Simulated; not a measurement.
## Charge state +2 of V_Cd-V_Se in CdSe (P6_3mc)

One charge state (+2) of a complex in CdSe (P6_3mc), run in a cell of 72 host atoms with 1 Cd and 1 Se taken out.

Calculated with an electronic-structure code; plane-wave PAW DFT, r2SCAN and PBEsol; relaxation and single points of a defect supercell at fixed charge in a uniform background.

This is a report of a sequence of runs, with most program output left out.

### 1. The starting structure

The cell holds 70 atoms: 35 Cd and 35 Se. Its edges and angles: a = 13.023 Å, b = 13.023 Å, c = 14.159 Å, α = 90.0°, β = 90.0°, γ = 120.0°. It derives from CdSe (space group P6_3mc). Nearest the centre at fractional (0.500, 0.667, 0.469): Cd41 at 3.34 Å, Se38 at 3.34 Å, Cd67 at 3.34 Å, Se12 at 3.34 Å, Cd43 at 3.34 Å, Se36 at 3.34 Å, Cd44 at 4.17 Å, Se35 at 4.17 Å. The cell carries charge +2.

Screening for the image-charge correction: ε∞ = (8.02, 8.02, 8.09), ε0 = (11.43, 11.43, 12.09), computed on the host (DFPT, PBEsol, on the r2SCAN cell), and a cell off the functional's own equilibrium shifts the ionic part.

The cell's shortest repeat is 13.0 Å.

### 2. Geometry, r2SCAN

Each atom starts 0.05 Å or so off its site in a random direction: a symmetric start keeps its symmetry, and would miss off-centre moves and Jahn–Teller distortions. Forces are taken at one point at (¼, ¼, ¼). The cell holds 2 electrons fewer than the neutral one, with a uniform background that keeps it neutral on the whole.

The input, qp2.relax/input.yaml:

```yaml
crystal:
  lattice:
    - [13.02269516, 0.0, 0.0]
    - [-6.51134758, 11.27798483, 0.0]
    - [0.0, 0.0, 14.15932694]
  atoms:
    - { symbol: Cd, position: [0.11111111, 0.22222222, 2.861e-05] }
    - { symbol: Cd, position: [0.22222222, 0.11111111, 0.25002861] }
    - { symbol: Se, position: [0.11111111, 0.22222222, 0.18797139] }
    - { symbol: Se, position: [0.22222222, 0.11111111, 0.43797139] }
    - { symbol: Cd, position: [0.11111111, 0.22222222, 0.50002861] }
    - { symbol: Cd, position: [0.22222222, 0.11111111, 0.75002861] }
    - { symbol: Se, position: [0.11111111, 0.22222222, 0.68797139] }
    - { symbol: Se, position: [0.22222222, 0.11111111, 0.93797139] }
    - { symbol: Cd, position: [0.11111111, 0.55555556, 2.861e-05] }
    - { symbol: Cd, position: [0.22222222, 0.44444444, 0.25002861] }
    - { symbol: Se, position: [0.11111111, 0.55555556, 0.18797139] }
    - { symbol: Se, position: [0.22222222, 0.44444444, 0.43797139] }
    - { symbol: Cd, position: [0.11111111, 0.55555556, 0.50002861] }
    - { symbol: Cd, position: [0.22222222, 0.44444444, 0.75002861] }
    - { symbol: Se, position: [0.11111111, 0.55555556, 0.68797139] }
    - { symbol: Se, position: [0.22222222, 0.44444444, 0.93797139] }
    - { symbol: Cd, position: [0.11111111, 0.88888889, 2.861e-05] }
    - { symbol: Cd, position: [0.22222222, 0.77777778, 0.25002861] }
    - { symbol: Se, position: [0.11111111, 0.88888889, 0.18797139] }
    - { symbol: Se, position: [0.22222222, 0.77777778, 0.43797139] }
    - { symbol: Cd, position: [0.11111111, 0.88888889, 0.50002861] }
    - { symbol: Cd, position: [0.22222222, 0.77777778, 0.75002861] }
    - { symbol: Se, position: [0.11111111, 0.88888889, 0.68797139] }
    - { symbol: Se, position: [0.22222222, 0.77777778, 0.93797139] }
    - { symbol: Cd, position: [0.44444444, 0.22222222, 2.861e-05] }
    - { symbol: Cd, position: [0.55555556, 0.11111111, 0.25002861] }
    - { symbol: Se, position: [0.44444444, 0.22222222, 0.18797139] }
    - { symbol: Se, position: [0.55555556, 0.11111111, 0.43797139] }
    - { symbol: Cd, position: [0.44444444, 0.22222222, 0.50002861] }
    - { symbol: Cd, position: [0.55555556, 0.11111111, 0.75002861] }
    - { symbol: Se, position: [0.44444444, 0.22222222, 0.68797139] }
    - { symbol: Se, position: [0.55555556, 0.11111111, 0.93797139] }
    - { symbol: Cd, position: [0.44444444, 0.55555556, 2.861e-05] }
    - { symbol: Cd, position: [0.55555556, 0.44444444, 0.25002861] }
    - { symbol: Se, position: [0.44444444, 0.55555556, 0.18797139] }
    - { symbol: Se, position: [0.55555556, 0.44444444, 0.43797139] }
    - { symbol: Cd, position: [0.55555556, 0.44444444, 0.75002861] }
    - { symbol: Se, position: [0.44444444, 0.55555556, 0.68797139] }
    - { symbol: Se, position: [0.55555556, 0.44444444, 0.93797139] }
    - { symbol: Cd, position: [0.44444444, 0.88888889, 2.861e-05] }
    - { symbol: Cd, position: [0.55555556, 0.77777778, 0.25002861] }
    - { symbol: Se, position: [0.44444444, 0.88888889, 0.18797139] }
    - { symbol: Cd, position: [0.44444444, 0.88888889, 0.50002861] }
    - { symbol: Cd, position: [0.55555556, 0.77777778, 0.75002861] }
    - { symbol: Se, position: [0.44444444, 0.88888889, 0.68797139] }
    - { symbol: Se, position: [0.55555556, 0.77777778, 0.93797139] }
    - { symbol: Cd, position: [0.77777778, 0.22222222, 2.861e-05] }
    - { symbol: Cd, position: [0.88888889, 0.11111111, 0.25002861] }
    - { symbol: Se, position: [0.77777778, 0.22222222, 0.18797139] }
    - { symbol: Se, position: [0.88888889, 0.11111111, 0.43797139] }
    - { symbol: Cd, position: [0.77777778, 0.22222222, 0.50002861] }
    - { symbol: Cd, position: [0.88888889, 0.11111111, 0.75002861] }
    - { symbol: Se, position: [0.77777778, 0.22222222, 0.68797139] }
    - { symbol: Se, position: [0.88888889, 0.11111111, 0.93797139] }
    - { symbol: Cd, position: [0.77777778, 0.55555556, 2.861e-05] }
    - { symbol: Cd, position: [0.88888889, 0.44444444, 0.25002861] }
    - { symbol: Se, position: [0.77777778, 0.55555556, 0.18797139] }
    - { symbol: Se, position: [0.88888889, 0.44444444, 0.43797139] }
    - { symbol: Cd, position: [0.77777778, 0.55555556, 0.50002861] }
    - { symbol: Cd, position: [0.88888889, 0.44444444, 0.75002861] }
    - { symbol: Se, position: [0.77777778, 0.55555556, 0.68797139] }
    - { symbol: Se, position: [0.88888889, 0.44444444, 0.93797139] }
    - { symbol: Cd, position: [0.77777778, 0.88888889, 2.861e-05] }
    - { symbol: Cd, position: [0.88888889, 0.77777778, 0.25002861] }
    - { symbol: Se, position: [0.77777778, 0.88888889, 0.18797139] }
    - { symbol: Se, position: [0.88888889, 0.77777778, 0.43797139] }
    - { symbol: Cd, position: [0.77777778, 0.88888889, 0.50002861] }
    - { symbol: Cd, position: [0.88888889, 0.77777778, 0.75002861] }
    - { symbol: Se, position: [0.77777778, 0.88888889, 0.68797139] }
    - { symbol: Se, position: [0.88888889, 0.77777778, 0.93797139] }
  host:
    repeats: [3, 3, 2]
    atoms:
      - { symbol: Cd, position: [0.33333333, 0.66666667, 5.722e-05] }
      - { symbol: Cd, position: [0.66666667, 0.33333333, 0.50005722] }
      - { symbol: Se, position: [0.33333333, 0.66666667, 0.37594278] }
      - { symbol: Se, position: [0.66666667, 0.33333333, 0.87594278] }
total_charge: 2
basis:
  ecutwfc: 500
  xc_grid: 2
hamiltonian:
  xc: r2scan
  pseudopotentials: { kind: paw, paw: { folder: soft_1 } }
kpoints:
  mp_grid: { grid: [1, 1, 1], shift: [0.25, 0.25, 0.25] }
scf:
  occupations: { method: fixed }
  max_iter: 80
output:
  forces: true
  charged_corrections:
    epsilon: [8.02, 8.02, 8.09]
    static_epsilon: [11.43, 11.43, 12.09]
    defect_position: [0.5, 0.666667, 0.469]
relax:
  f_tol: 0.02
  max_steps: 80
  random_displacement: { amplitude: 0.05, seed: 7181 }
checkpoint:
  write: "../qp2.relax.run"
  compress: false
  write_wavefunctions: true
  write_every: 100000
```

Launch:

```
$ dft run input.yaml --threads 32 --pin off --max-ram 56524MiB --backend cuda --events-out ev --progress --plain --runs-dir out --max-vram 78GiB
```

Run time: 20 s. Hardware: 1 × NVIDIA GB200 with 32 threads of Arm Neoverse V2, shared host; peak memory 3.8 GiB; 40 s of CPU time.

The steps of the relaxation:

```
step  energy less that of the first step (eV)  largest force component (eV/Å)
   1                                   0.0000                          1.0733
   2                                  -1.1576                          0.5878
   3                                  -1.5158                          0.4087
   4                                  -1.7178                          0.1541
   5                                  -1.7620                          0.0342
   6                                  -1.7593                          0.0850
   7                                  -1.7654                          0.0106
```

Relaxation step 6 was tried and not accepted.

The atoms that moved most (Å, from the sites as typed, ahead of the random displacement):

| atom | dx | dy | dz | length |
| --- | --- | --- | --- | --- |
| Cd41 | 0.022 | -0.095 | -0.708 | 0.715 |
| Cd67 | 0.548 | 0.340 | 0.243 | 0.690 |
| Cd43 | -0.548 | 0.323 | 0.246 | 0.682 |
| Se38 | 0.019 | -0.053 | -0.295 | 0.300 |
| Cd44 | 0.047 | -0.223 | -0.043 | 0.232 |
| Se36 | -0.174 | 0.127 | 0.074 | 0.228 |
| Se12 | 0.132 | 0.154 | 0.077 | 0.217 |
| Cd5 | 0.040 | 0.169 | -0.055 | 0.182 |

The largest force component ends at 0.0106 eV/Å, within the tolerance of 0.02 eV/Å. The energy fell by 1.77 eV, counted from the randomly displaced start.

Neighbours of the ideal centre at the end:

```csv
atom,distance (Å)
Se38,3.094
Se36,3.126
Se12,3.132
Cd41,3.981
Cd43,3.984
Cd67,3.997
Cd44,4.070
Se35,4.262
```

### 3. Single point on the relaxed structure

Defect states can disperse in a cell of this size, so the energy is taken again at a 2×2×2 shifted mesh, on the relaxed structure. This run also reports how far each state near the gap is spread.

The sampling is now a 2×2×2 shifted mesh.

The input, qp2.point/input.yaml:

```yaml
crystal:
  checkpoint: "../qp2.relax.run"
  host: checkpoint
total_charge: 2
basis:
  ecutwfc: 500
  xc_grid: 2
hamiltonian:
  xc: r2scan
  pseudopotentials: { kind: paw, paw: { folder: soft_1 } }
kpoints:
  mp_grid: { grid: [2, 2, 2], shift: [0.5, 0.5, 0.5] }
scf:
  occupations: { method: fermi_dirac, width: 0.01 }
  max_iter: 80
output:
  forces: true
  eigenvalues: true
  charged_corrections:
    epsilon: [8.02, 8.02, 8.09]
    static_epsilon: [11.43, 11.43, 12.09]
    defect_position: [0.5, 0.666667, 0.469]
  eigenstates: { localisation: true }
  populations: true
  band_densities: [{ bands: [v1, v1] }, { bands: [c1, c1] }]
  write_density: true
  write_potential: true
  volumetric_format: npy
checkpoint:
  read: "../qp2.relax.run"
  write: "../qp2.point.run"
  compress: false
  write_wavefunctions: false
  write_every: 100000
```

Wall time 13 s (1 × NVIDIA GB200 with 32 threads); peak memory 5.8 GiB.

Under r2SCAN at a 2×2×2 shifted mesh the largest force component on this structure is 0.08 eV/Å.

From eigenstates.tsv, first k-point; energies on the run's zero. The participation number counts the atoms that a state is spread over, of 70; bands count from 0.

```csv
spin,band,energy (eV),occupation,participation,largest share on,share
both,624,5.843,2.00,40.8,Se31,0.05
both,625,5.868,2.00,45.6,Se39,0.04
both,626,5.908,2.00,38.8,Se38,0.07
both,627,5.972,2.00,29.4,Se12,0.13
both,628,6.080,2.00,21.2,Se38,0.15
both,629,6.161,0.61,15.0,Se36,0.19
both,630,8.548,0.00,62.5,Cd67,0.04
both,631,9.073,0.00,48.1,Cd43,0.08
both,632,9.150,0.00,54.6,Cd67,0.06
both,633,9.310,0.00,29.3,Cd41,0.10
both,634,9.456,0.00,45.8,Cd67,0.07
```

### 4. Single point, PBEsol

PBEsol on the same structure is run to see how far the result rests on the functional, though not on the errors that semilocal functionals share; the sampling changes too, to one point at (¼, ¼, ¼), so differences hold both changes. This run also reports how far each state near the gap is spread.

The sampling is now one point at (¼, ¼, ¼).

The input, qp2.pbesol/input.yaml:

```yaml
crystal:
  checkpoint: "../qp2.relax.run"
  host: checkpoint
total_charge: 2
basis:
  ecutwfc: 420
  xc_grid: 2
hamiltonian:
  xc: pbesol
  pseudopotentials: { kind: paw, paw: { folder: soft_1 }, xc_functional: pbe }
kpoints:
  mp_grid: { grid: [1, 1, 1], shift: [0.25, 0.25, 0.25] }
scf:
  occupations: { method: fermi_dirac, width: 0.01 }
  max_iter: 80
output:
  forces: true
  eigenvalues: true
  charged_corrections:
    epsilon: [8.02, 8.02, 8.09]
    static_epsilon: [11.43, 11.43, 12.09]
    defect_position: [0.5, 0.666667, 0.469]
  eigenstates: { localisation: true }
  populations: true
checkpoint:
  write: "../qp2.pbesol.run"
  compress: false
  write_wavefunctions: false
  write_every: 100000
```

Wall time 3.6 s (1 × NVIDIA GB200 with 32 threads); peak memory 2.1 GiB.

Under PBEsol at one point at (¼, ¼, ¼) the largest force component on this structure is 0.09 eV/Å.

From the caveats of place-levels on the r2SCAN run of this state at a 2×2×2 shifted mesh, each cut to its opening words:

- charge +2: it parts from the run at its places by a charge that spreads by about 3.5 Å along one vector (2 Å or more is wide), by its potential at epsilon [8.02, 8.02, [...]
- charge +2: a band-filling correction moves a carrier to the host's band edge, which changes its energy by -0.353 eV
- charge +2: its displacements don't fall off away from the defect: farther atoms stand 0.032 Å off the host's places

### 5. Summary of results

```
charge                                                                 : +2
total moment                                                           : none, the run has no spin polarisation
energy gained in the first finished relaxation of this state as set up : 1.77 eV, from the randomly displaced start
largest displacement from the ideal sites (r2SCAN)                     : 0.71 Å
atoms nearest to the centre (r2SCAN)                                   : Se 3.09, Se 3.13, Se 3.13, Cd 3.98, Cd 3.98, Cd 4.00 Å
states at the filling edge (r2SCAN, 2×2×2 shifted mesh)                : filled in part
states at the filling edge (PBEsol, one point at (¼, ¼, ¼))            : filled in part
```

In words: At charge +2 the cell relaxes by 1.77 eV from its start (a figure that depends in part on that start) in its first finished relaxation; after the last one (r2SCAN) atoms stand up to 0.71 Å from the ideal sites. place-levels (r2SCAN) holds charge +2 at 0 μB (lowest) and 2 μB (0.02 eV over the lowest), and puts (+2/+1) at 0.00 eV (with band filling) (no change of the lowest state) above the valence top, with a gap of 1.10 eV. The energy fell by 1.765 eV from the randomly displaced start; against the sites as typed, Cd41 ends farthest off, by 0.71 Å. Against a neutral run at the same places, place-levels reads the difference in charge as wide (3.54 Å where it is widest against the cell, wide from 1.95 Å); the carrier so read can be that of either run. Under r2SCAN at a 2×2×2 shifted mesh, some levels at the filling edge are filled in part, under a smearing of 0.01 eV. Under r2SCAN at a 2×2×2 shifted mesh, the place-levels run that reads this state adds a band-filling term of -0.35 eV, which it does where it finds carriers beyond a band edge of the host. Under PBEsol at one point at (¼, ¼, ¼), some levels at the filling edge are filled in part, under a smearing of 0.01 eV. Under PBEsol at one point at (¼, ¼, ¼), the place-levels run that reads this state adds a band-filling term of -0.51 eV, which it does where it finds carriers beyond a band edge of the host. Keep in mind (r2SCAN results): r2SCAN makes the gap too small and tends to spread out bound carriers; spin–orbit coupling, which can matter with heavy atoms, is left out.

[Logs are printed without paths, hosts, clocks, repeated set-up lines and the standing remarks that a program may print on its own settings, such as how far it seeks lower states.]

[Hosts, paths, dates, database ids (printed as entryN), source tags and the programs' standing remarks are cut or masked in the printed files.]

[A defect's name tells the site on which it was built; relaxed atoms can leave that site.]

[For some hosts the program warned that the k-mesh of the response run may be too coarse for force constants and the static dielectric constant; such warnings are not shown here.]
